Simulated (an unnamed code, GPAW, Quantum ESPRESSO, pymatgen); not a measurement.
## HfV2: is the PBEsol cell converged?

A determination of HfV2 (Journal of the Less-Common Metals 15 13 1968; from the Crystallography Open Database) has the symmetry Fd-3m by its coordinates and, in the standard setting, a = 7.3980 Å; the temperature isn't stated. Of 2 other database entries left by a screen for date, conditions and known doubts (one for each paper, copies merged, outliers from papers on other subjects dropped), 2 agree within 0.3 % on the edges; their volumes differ by -0.5 to +0.6 %. The runs start from another database entry of the same phase, one of these (a = 7.3870 Å). The calculations give a static lattice, without the thermal and zero-point expansion that the measured cell holds, so a cell somewhat smaller than measured can be the better one. Before PBEsol is judged against this, how far do numerical settings and the program move its result?

Method: plane-wave DFT, scalar-relativistic, without spin-orbit coupling; levels PBEsol, program as each step says, in the unnamed code.

## Step 1: Set-up

It takes space group Fd-3m (No. 227, cubic). Conventional cell: a = 7.387 Å, b = 7.387 Å, c = 7.387 Å, α = 90.00°, β = 90.00°, γ = 90.00°. Nearest to Hf lie 12 V at 3.06 Å and 4 Hf at 3.20 Å. V has 6 V at 2.61 Å and 6 Hf at 3.06 Å nearest. Farther neighbours are not listed.

## Step 2: PBEsol, the base run

PBEsol is the base level; it sets the cell against which the other runs are read. The cutoff is 420 eV.

Contents of input.yaml:

```yaml
crystal:
  lattice:
    - [0.0, 3.6935, 3.6935]
    - [3.6935, 0.0, 3.6935]
    - [3.6935, 3.6935, 0.0]
  atoms:
    - { symbol: Hf, position: [0.0, 0.0, 0.0] }
    - { symbol: Hf, position: [0.25, 0.25, 0.25] }
    - { symbol: V, position: [0.625, 0.625, 0.625], spin: 2.0 }
    - { symbol: V, position: [0.125, 0.625, 0.625], spin: 2.0 }
    - { symbol: V, position: [0.625, 0.625, 0.125], spin: 2.0 }
    - { symbol: V, position: [0.625, 0.125, 0.625], spin: 2.0 }
magnetization:
  spin_polarized: true
kpoints:
  mp_grid: { grid: [8, 8, 8] }
scf:
  occupations: { method: fermi_dirac, width: 0.05 }
hamiltonian:
  xc: pbesol
  pseudopotentials: { kind: paw, paw: { folder: soft_1 }, xc_functional: pbe }
relax:
  f_tol: 0.01
  max_steps: 60
  cell: { stress_tol: 0.02 }
output:
  forces: true
  stress: true
  write_density: true
  write_potential: true
  elf: true
  volumetric_format: npy
```

Launch:

```console
$ dft run input.yaml --threads 4 --pin off --max-ram 10240MiB --backend cpu --events-out ev --progress --plain --runs-dir out
```

Numbers of over 12 decimals in the logs are rounded to 6 here.

Output:

```text
Engine: dft, aarch64-unknown-linux-gnu
Pseudopotentials: kind: paw
Pseudopotential: Hf, paw, valence charge 26, recommended cutoff 420 eV (normal), soft_1/Hf.paw
Pseudopotential: V, paw, valence charge 13, recommended cutoff 420 eV (normal), soft_1/V.paw
Functional definition: PBEsol
  exchange = pbesol_x
  correlation = pbesol_c
Crystal: 6 atoms, lattice volume = 100.773 Å³
Basis set: ecut = 420 eV, 1989 PW (Γ), exchange–correlation on 72×72×72 points (8 copies of the dense FFT grid, shifted against one another)
Bands: 68, of which v1, the nominal top of the filled ones, is band 52 counted from 1 (51 counted from 0)
Symmetry: 48 space group operations
Space group: Fd-3m (ITA 227), of the structure as read, at distance tolerance 4.7e-5 Å
Magnetic group: BNS 227.128 (UNI 1630), of the structure as read, at distance tolerance 4.7e-5 Å
k-points: 29 of 512
Non-local potential: Hf, projectors of the file, l = 0: 3, l = 1: 2, l = 2: 2, l = 3: 3
Non-local potential: V, projectors of the file, l = 0: 3, l = 1: 2, l = 2: 3, l = 3: 1
PAW form: soft (Blöchl's): semilocal exchange-correlation on the pseudo side does not see the compensation charge
PAW frozen core: Hf, regenerated for the run's functional, and the local potential with it (the file was generated under x = pbe(κ = 0.804, μ = 0.219515), c = pbe(β = 0.066725))
PAW frozen core: V, regenerated for the run's functional, and the local potential with it (the file was generated under x = pbe(κ = 0.804, μ = 0.219515), c = pbe(β = 0.066725))
PAW one-centre angular grid: Hf, 590 points (default); XC on 64 Gauss nodes
PAW one-centre angular grid: V, 590 points (default); XC on 64 Gauss nodes
Initial density: superposition of atomic densities (chi_scale 0.1, normalization cell)
Starting moments: Σ|m| = 8 μB on 4 of 6 sites
Initial wavefunctions: pseudopotential atomic-orbital guess
Functional: x = pbesol(κ = 0.804, μ = 0.123457), c = pbesol(β = 0.046)
SCF iter   1: F=—  HF=-42738.206846 eV  |F-HF|=—  |Δ(HF+E_count)|=         —  Δρ=7.11e-2 (↑7.11e-2 ↓3.20e-2)  dr2=4.50e0  dr2_m=1.90e0  M=4.968 μB ∫|m|=5.616 μB  β_m=0.30  ethr=3.10e-3  ⟨swp⟩=4.1  Hψ=11330  notcnv=0
Mixer restart at iter 1: flushing history
preconditioner: auto → Kerker (q_TF=auto, 2.743 Å⁻¹)  [metal: Δε(μ)=0.009 eV  Ē_g=12.400 eV  σ=0.050 eV  W_gap=0.05  n_scr=26 (ndim 8)  ℏωp=30.5 eV  f_vac=0.000  D(μ)=9.64/eV (n_scr^D=112)]
spin=Collinear: Kerker preconditioning applied to the charge; magnetization (m = ρ↑ − ρ↓) channel mixes plain (no charge-response kernel on spin).
SCF iter   2: F=—  HF=-42737.013075 eV  |F-HF|=—  |Δ(HF+E_count)|=    1.19e0  Δρ=4.48e-2 (↑4.48e-2 ↓3.05e-2)  dr2=2.57e0  dr2_m=1.02e0  M=4.865 μB ∫|m|=5.439 μB  β_m=0.58  ethr=3.10e-3  ⟨swp⟩=2.3  Hψ=5892  notcnv=0  defer=282
SCF iter   3: F=—  HF=-42737.873408 eV  |F-HF|=—  |Δ(HF+E_count)|=   8.60e-1  Δρ=2.07e-2 (↑1.48e-2 ↓2.07e-2)  dr2=1.15e0  dr2_m=2.23e-1  M=4.281 μB ∫|m|=4.643 μB  β_m=0.79  ethr=2.47e-3  ⟨swp⟩=2.0  Hψ=5402  notcnv=0  defer=282
SCF iter   4: F=—  HF=-42738.173531 eV  |F-HF|=—  |Δ(HF+E_count)|=   3.00e-1  Δρ=1.43e-2 (↑1.43e-2 ↓9.27e-3)  dr2=2.70e-1  dr2_m=7.16e-2  M=3.161 μB ∫|m|=3.396 μB  β_m=0.71  ethr=1.11e-3  ⟨swp⟩=2.8  Hψ=8124  notcnv=0  defer=275
SCF iter   5: F=—  HF=-42738.433295 eV  |F-HF|=—  |Δ(HF+E_count)|=         —  Δρ=2.02e-2 (↑1.74e-2 ↓2.02e-2)  dr2=3.27e-2  dr2_m=3.15e-1  M=2.098 μB ∫|m|=2.126 μB  β_m=1.00  ethr=2.60e-4  ⟨swp⟩=2.4  Hψ=7671  notcnv=0  defer=253
Mixer restart at iter 5: flushing history
SCF iter   6: F=—  HF=-42738.430436 eV  |F-HF|=—  |Δ(HF+E_count)|=   2.86e-3  Δρ=9.34e-3 (↑9.34e-3 ↓3.65e-3)  dr2=2.20e-1  dr2_m=1.89e-2  M=1.766 μB ∫|m|=1.766 μB  β_m=0.71  ethr=4.81e-5  ⟨swp⟩=2.8  Hψ=7744  notcnv=0  defer=253
SCF iter   7: F=—  HF=-42738.450361 eV  |F-HF|=—  |Δ(HF+E_count)|=   1.99e-2  Δρ=4.72e-3 (↑2.82e-3 ↓4.72e-3)  dr2=1.80e-2  dr2_m=7.14e-3  M=1.661 μB ∫|m|=1.661 μB  β_m=0.59  ethr=4.81e-5  ⟨swp⟩=3.0  Hψ=9636  notcnv=0  defer=275
SCF iter   8: F=—  HF=-42738.414882 eV  |F-HF|=—  |Δ(HF+E_count)|=   3.55e-2  Δρ=3.08e-3 (↑3.08e-3 ↓2.35e-3)  dr2=6.77e-3  dr2_m=6.38e-3  M=1.599 μB ∫|m|=1.599 μB  β_m=0.76  ethr=1.73e-5  ⟨swp⟩=3.0  Hψ=8405  notcnv=0  defer=279
SCF iter   9: F=—  HF=-42738.416308 eV  |F-HF|=—  |Δ(HF+E_count)|=   1.43e-3  Δρ=1.79e-3 (↑1.79e-3 ↓1.70e-3)  dr2=7.01e-4  dr2_m=2.66e-3  M=1.395 μB ∫|m|=1.395 μB  β_m=0.88  ethr=6.51e-6  ⟨swp⟩=2.0  Hψ=7395  notcnv=0  defer=281
SCF iter  10: F=—  HF=-42738.416601 eV  |F-HF|=—  |Δ(HF+E_count)|=   2.93e-4  Δρ=1.49e-3 (↑7.73e-4 ↓1.49e-3)  dr2=1.43e-3  dr2_m=1.12e-3  M=1.262 μB ∫|m|=1.262 μB  β_m=0.83  ethr=6.74e-7  ⟨swp⟩=2.0  Hψ=7092  notcnv=0  defer=279
SCF iter  11: F=—  HF=-42738.416706 eV  |F-HF|=—  |Δ(HF+E_count)|=   1.05e-4  Δρ=9.86e-4 (↑9.86e-4 ↓6.51e-4)  dr2=3.96e-3  dr2_m=1.09e-4  M=0.996 μB ∫|m|=0.996 μB  β_m=0.97  ethr=6.74e-7  ⟨swp⟩=2.1  Hψ=7314  notcnv=0  defer=281
SCF iter  12: F=—  HF=-42738.417226 eV  |F-HF|=—  |Δ(HF+E_count)|=   5.21e-4  Δρ=4.42e-4 (↑4.42e-4 ↓2.62e-4)  dr2=1.72e-4  dr2_m=9.68e-5  M=0.961 μB ∫|m|=0.961 μB  β_m=0.98  ethr=6.74e-7  ⟨swp⟩=2.0  Hψ=6451  notcnv=0  defer=281
[...]
SCF 1 converged in 25 iterations: F = -42738.417881 eV  dr2 = 2.90e-11
  greatest PAW one-centre occupation: 1.000 electrons in one spin orbital (limit 2), on the V atom at site 5 (counted from 0), in its partial waves of l = 0
relax step   1: F+E_penalty+E_count = -42738.41788091 eV  Δ(F+E_penalty+E_count) = +0.000e0 eV  max|allowed force component| = 9.637e-19 eV/Å  Δτ_max = 0.0000 Å  P = -9.338 GPa  Ω = 100.773 Å³  (25 SCF iters, dr2 threshold 1.00e-7 eV, accepted)
[...]
relax step   2: F+E_penalty+E_count = -42738.53807836 eV  Δ(F+E_penalty+E_count) = -1.202e-1 eV  max|allowed force component| = 5.089e-17 eV/Å  Δτ_max = 0.0000 Å  P = +7.515 GPa  Ω = 90.002 Å³  energy of the carried Pulay correction = +6.721e-3 eV  (14 SCF iters, dr2 threshold 6.00e-7 eV, accepted)
[...]
relax step   3: F+E_penalty+E_count = -42738.62667276 eV  Δ(F+E_penalty+E_count) = -8.859e-2 eV  max|allowed force component| = 3.921e-17 eV/Å  Δτ_max = 0.0000 Å  P = -0.684 GPa  Ω = 94.506 Å³  energy of the carried Pulay correction = +3.820e-3 eV  (12 SCF iters, dr2 threshold 6.00e-7 eV, accepted)
[...]
relax step   4: F+E_penalty+E_count = -42738.62782916 eV  Δ(F+E_penalty+E_count) = -1.156e-3 eV  max|allowed force component| = 3.821e-17 eV/Å  Δτ_max = 0.0000 Å  P = -0.011 GPa  Ω = 94.094 Å³  energy of the carried Pulay correction = +4.080e-3 eV  (10 SCF iters, dr2 threshold 6.00e-7 eV, accepted)
[...]
relax step   5: F+E_penalty+E_count = -42738.62410024 eV  Δ(F+E_penalty+E_count) = +3.729e-3 eV  max|allowed force component| = 3.643e-17 eV/Å  Δτ_max = 0.0000 Å  P = -0.024 GPa  Ω = 94.094 Å³  stress off target by 2.40e-2 GPa  SCF on the basis re-selected at this cell (its energy is not comparable with the rows above)  (13 SCF iters)
[...]
relax step   6: F+E_penalty+E_count = -42738.62411123 eV  Δ(F+E_penalty+E_count) = -1.099e-5 eV  max|allowed force component| = 2.043e-17 eV/Å  Δτ_max = 0.0000 Å  P = +0.000 GPa  Ω = 94.080 Å³  energy of the carried Pulay correction = +9.893e-6 eV  (9 SCF iters, dr2 threshold 1.44e-9 eV, accepted)
[...]
relax step   7: F+E_penalty+E_count = -42738.62411123 eV  Δ(F+E_penalty+E_count) = -6.548e-10 eV  max|allowed force component| = 1.935e-17 eV/Å  Δτ_max = 0.0000 Å  P = +0.000 GPa  Ω = 94.080 Å³  stress off target by 3.35e-5 GPa  SCF on the basis re-selected at this cell (its energy is not comparable with the rows above)  (4 SCF iters)
basis re-selected at this cell: Δ(F+E_penalty+E_count) = -6.548e-10 eV, ΔP = -0.000 GPa vs the last step (what re-selecting the basis moved, of the pressure what is left beyond the Pulay correction that the steps carried, after the strain that the cell walked since its last selection, with what the two solves' SCF thresholds leave and, on support functions, any second-order correction that the steps lacked; it is no  [...]
SCF converged after 4 iterations
Magnetization: 0.0000 μB (52.0000 up, 52.0000 down)
Absolute magnetization: 0.0000 μB (∫|ρ↑−ρ↓|, with the PAW one-centre terms)
Spin contamination: 0.0000 ħ² per cell (⟨S²⟩ above its minimum at these occupations)
Per-site moments (μB) at R_I (Å): [(4.047139495718886e-7, 1.234664), (4.047139494049815e-7, 1.234664), (4.955989729097096e-7, 1.052925), (4.955989727749114e-7, 1.052925), (4.955989727509814e-7, 1.052925), (4.955989733028575e-7, 1.052925)]
Free energy (F): -42738.624111 eV
Harris-Foulkes:  -42738.624111 eV  (|F-HF|=0.00e0)
Internal energy: -42738.517436 eV  (E = F + TS)
E sigma→0 (E₀):  -42738.570774 eV
Entropy (-TS):   -0.106675 eV (-17.779 meV/atom)
Fermi energy:    17.677205 eV
--- Per-component energies (eV) ---
  E_band       = -492.361403
  E_kinetic    = 2008.073878
  E_local      = -16397.555693  (includes V_loc(G=0)·N_el)
  E_nonlocal   = 466.205243
  E_hartree    = 7747.860765
  E_xc         = -988.600038
  E_vxc        = -1092.951087  (∫ρ·V_xc dr)
  E_paw        = -19548.575181  (= ΣΔE_a)
  E_vpaw       = -971.859580  (= ΣTr[D̂ρ^β])
  E_aug_tail   = 0.004321  (compensation charges beyond the density's cutoff)
  E_ewald      = -16029.031560
  E_core_change = 3.100830  (= ΣΔE_core)
  E_smearing   = -0.106675  (= −TS)
  E_closure    = -0.000000  (closes the sum)
  Σ components = -42738.624111   (vs F -42738.624111, Δ=0.00e0)
--- Forces (eV/Å), atoms counted from 1 ---
  atom   1  Hf    -0.00000000     0.00000000     0.00000000
  atom   2  Hf     0.00000000    -0.00000000    -0.00000000
  atom   3  V      0.00000000    -0.00000000     0.00000000
  atom   4  V      0.00000000    -0.00000000    -0.00000000
  atom   5  V      0.00000000    -0.00000000     0.00000000
  atom   6  V      0.00000000    -0.00000000    -0.00000000
  max |Σ_I F_I| component: 2.31e-18 eV/Å
--- Stress (GPa, compression-positive) ---
        0.000034       0.000000       0.000000
        0.000000       0.000034       0.000000
        0.000000       0.000000       0.000034
  P = ⅓ Tr σ = 0.0000 GPa (0.000 kbar)
--- Band table (eV; the first three rows and the last of 58) ---
  k-point 0 ↑: bands = [... 48 lower, 17.3222, 17.3222, 18.1813, 18.1813, 18.1813, 19.3891, 19.3891, 19.3891, ... 12 higher]
  k-point 1 ↑: bands = [... 48 lower, 17.4058, 17.4058, 17.9715, 18.0787, 18.0787, 19.3718, 19.4103, 19.4103, ... 12 higher]
  k-point 2 ↑: bands = [... 48 lower, 17.4788, 17.4788, 17.5344, 17.9235, 17.9235, 19.0108, 19.4588, 19.4588, ... 12 higher]
  k-point 28 ↓: bands = [... 48 lower, 17.0360, 17.0360, 17.6874, 17.6874, 17.8606, 17.8606, 18.3155, 18.3155, ... 12 higher]
--- Relaxed structure (5 steps of the walk, 5 accepted, 2 SCFs on fresh bases) ---
  F+E_penalty+E_count = -42738.62411123 eV   max|allowed force component| = 1.935e-17 eV/Å   (the final SCF, on the basis selected at the relaxed cell)
  cell:  # Å, volume = 94.0796 Å³
    - [0, 3.609844, 3.609844]
    - [3.609844, 0, 3.609844]
    - [3.609844, 3.609844, 0]
  atoms:
    - { symbol: Hf, position: [0, 0, 0] }
    - { symbol: Hf, position: [0.25, 0.25, 0.25] }
    - { symbol: V, position: [0.625, 0.625, 0.625] }
    - { symbol: V, position: [0.125, 0.625, 0.625] }
    - { symbol: V, position: [0.625, 0.625, 0.125] }
    - { symbol: V, position: [0.625, 0.125, 0.625] }
```

It took 83 s on 4 threads of Arm Neoverse V1, shared host; peak memory 0.7 GiB; 5.3 min of CPU time.

The PAW files were generated with PBE; the program regenerates their frozen core and local potential for this functional.

The steps of the relaxation:

| step | energy less that of the first step (eV) | largest force component (eV/Å) | pressure (GPa) | volume (Å³) |
| --- | --- | --- | --- | --- |
| 1 | 0.0000 | 0.0000 | -9.34 | 100.77 |
| 2 | -0.1202 | 0.0000 | 7.51 | 90.00 |
| 3 | -0.2088 | 0.0000 | -0.68 | 94.51 |
| 4 | -0.2099 | 0.0000 | -0.01 | 94.09 |
| 5* | -0.2062 | 0.0000 | -0.02 | 94.09 |
| 6 | -0.2062 | 0.0000 | 0.00 | 94.08 |
| 7* | -0.2062 | 0.0000 | 0.00 | 94.08 |

Relaxation steps marked * repeat the geometry before them on a plane-wave basis chosen anew for their cell, so energy and pressure can jump there.

The run keeps the 48 symmetry operations that it works with, so distortions that break them were not tested.

| conventional cell, symmetrised | before | after | change |
| --- | --- | --- | --- |
| a (Å) | 7.387 | 7.220 | -2.3 % |
| b (Å) | 7.387 | 7.220 | -2.3 % |
| c (Å) | 7.387 | 7.220 | -2.3 % |
| volume (Å³/atom) | 16.80 | 15.68 | -6.6 % |

Final coordinates:

```
Hf V
1.0
     0.00000    3.60984    3.60984
     3.60984    0.00000    3.60984
     3.60984    3.60984    0.00000
Hf V
2 4
Cartesian
  0.0000 0.0000 0.0000
  1.8049 1.8049 1.8049
  4.5123 4.5123 4.5123
  4.5123 2.7074 2.7074
  2.7074 2.7074 4.5123
  2.7074 4.5123 2.7074
```

Conventional cell: a = 7.2197 Å (-2.41 %); volume 15.680 Å³ an atom; the starting moments died out.

PBEsol: volume error -7.1 %.

## Step 3: PBEsol, cutoff 600 eV

This run takes the base input with another plane-wave cutoff. Stress converges more slowly with the basis than energy does, so cells feel a low cutoff first.

input.yaml, as its differences from that of step 2:

```diff
@@ -28,5 +28,3 @@
   stress: true
-  write_density: true
-  write_potential: true
-  elf: true
-  volumetric_format: npy
+basis:
+  ecutwfc: 600
```

Output:

```text
[...]
Crystal: 6 atoms, lattice volume = 100.773 Å³
Basis set: ecut = 600 eV, 3383 PW (Γ), exchange–correlation on 90×90×90 points (8 copies of the dense FFT grid, shifted against one another)
Bands: 68, of which v1, the nominal top of the filled ones, is band 52 counted from 1 (51 counted from 0)
Symmetry: 48 space group operations
[...]
cell:  # Å, volume = 94.0684 Å³
    - [0, 3.609701, 3.609701]
    - [3.609701, 0, 3.609701]
    - [3.609701, 3.609701, 0]
  atoms:
    - { symbol: Hf, position: [0, 0, 0] }
    - { symbol: Hf, position: [0.250000, 0.250000, 0.250000] }
    - { symbol: V, position: [0.625, 0.625, 0.625] }
    - { symbol: V, position: [0.125, 0.625, 0.625] }
    - { symbol: V, position: [0.625, 0.625, 0.125] }
    - { symbol: V, position: [0.625, 0.125, 0.625] }
[key lines of the parts left out:]
SCF converged after 11 iterations
Magnetization: 0.0000 μB (52.0000 up, 52.0000 down)
Free energy (F): -42738.636856 eV
Fermi energy:    17.678179 eV
P = ⅓ Tr σ = -0.0110 GPa (-0.110 kbar)
```

Wall time 96 s (4 threads); peak memory 0.95 GiB.

Conventional cell: a = 7.2194 Å (-2.41 %); volume 15.678 Å³ an atom; the starting moments died out.

PBEsol, cutoff 600 eV: volume error -7.1 %, against -7.1 % for PBEsol; the edges move by 0.00 % at most.

## Step 4: PBEsol, k-mesh 10×10×10

This run takes the base input with another k-mesh, to see whether the cell has converged in Brillouin-zone sampling.

input.yaml, as its differences from that of step 3:

```diff
@@ -15,3 +15,3 @@
 kpoints:
-  mp_grid: { grid: [8, 8, 8] }
+  mp_grid: { grid: [10, 10, 10] }
 scf:
@@ -28,3 +28 @@
   stress: true
-basis:
-  ecutwfc: 600
```

Output:

```text
[...]
Crystal: 6 atoms, lattice volume = 100.773 Å³
Basis set: ecut = 420 eV, 1989 PW (Γ), exchange–correlation on 72×72×72 points (8 copies of the dense FFT grid, shifted against one another)
Bands: 68, of which v1, the nominal top of the filled ones, is band 52 counted from 1 (51 counted from 0)
Symmetry: 48 space group operations
[...]
- [0, 3.609915, 3.609915]
    - [3.609915, 0, 3.609915]
    - [3.609915, 3.609915, 0]
  atoms:
    - { symbol: Hf, position: [0, 0, 0] }
    - { symbol: Hf, position: [0.25, 0.25, 0.25] }
    - { symbol: V, position: [0.625000, 0.625000, 0.625000] }
    - { symbol: V, position: [0.125000, 0.625000, 0.625000] }
    - { symbol: V, position: [0.625000, 0.625000, 0.125000] }
    - { symbol: V, position: [0.625000, 0.125000, 0.625000] }
[key lines of the parts left out:]
SCF converged after 11 iterations
Magnetization: 0.0000 μB (52.0000 up, 52.0000 down)
Free energy (F): -42738.624130 eV
Fermi energy:    17.677787 eV
P = ⅓ Tr σ = -0.0124 GPa (-0.124 kbar)
```

Elapsed: 1.8 min, on 4 threads; peak memory 0.82 GiB; 7 min of CPU time.

Conventional cell: a = 7.2198 Å (-2.41 %); volume 15.681 Å³ an atom; the starting moments died out.

PBEsol, k-mesh 10×10×10: volume error -7.1 %, against -7.1 % for PBEsol; the edges move by 0.00 % at most.

## Step 5: PBEsol, norm-conserving

Norm-conserving potentials replace PAW as a check on the core treatment; they need a much higher cutoff.

input.yaml, as its differences from that of step 4:

```diff
@@ -15,3 +15,3 @@
 kpoints:
-  mp_grid: { grid: [10, 10, 10] }
+  mp_grid: { grid: [8, 8, 8] }
 scf:
@@ -20,3 +20,3 @@
   xc: pbesol
-  pseudopotentials: { kind: paw, paw: { folder: soft_1 }, xc_functional: pbe }
+  pseudopotentials: { kind: nc }
 relax:
```

Output:

```text
[...]
Crystal: 6 atoms, lattice volume = 100.773 Å³
Basis set: ecut = 1142.878222 eV, 8801 PW (Γ), exchange–correlation on 120×120×120 points (8 copies of the dense FFT grid, shifted against one another)
Bands: 51, of which v1, the nominal top of the filled ones, is band 38 counted from 1 (37 counted from 0)
Symmetry: 48 space group operations
[...]
cell:  # Å, volume = 94.2707 Å³
    - [0, 3.612287, 3.612287]
    - [3.612287, 0, 3.612287]
    - [3.612287, 3.612287, 0]
  atoms:
    - { symbol: Hf, position: [0, 0, 0] }
    - { symbol: Hf, position: [0.25, 0.25, 0.25] }
    - { symbol: V, position: [0.625, 0.625, 0.625] }
    - { symbol: V, position: [0.125, 0.625, 0.625] }
    - { symbol: V, position: [0.625, 0.625, 0.125] }
    - { symbol: V, position: [0.625, 0.125, 0.625] }
[key lines of the parts left out:]
SCF converged after 10 iterations
Magnetization: -0.0000 μB (38.0000 up, 38.0000 down)
Free energy (F): -11092.687991 eV
Fermi energy:    16.019121 eV
P = ⅓ Tr σ = -0.0065 GPa (-0.065 kbar)
```

It took 2.8 min on 4 threads; peak memory 1.3 GiB; 11 min of CPU time.

Conventional cell: a = 7.2246 Å (-2.34 %); volume 15.712 Å³ an atom; the starting moments died out.

PBEsol, norm-conserving: volume error -6.9 %, against -7.1 % for PBEsol; the edges move by 0.07 % at most.

(Part 1 of 2 ends here.)

[Logs are printed without paths, hosts, clocks, repeated set-up lines and the standing remarks that a program may print on its own settings, such as how far it seeks lower states.]

[Hosts, paths, dates, database ids (printed as entryN), source tags and the programs' standing remarks are cut or masked in the printed files.]

[Quantum ESPRESSO's closing line is left out.]

[This study's Quantum ESPRESSO runs used version 7.5.]
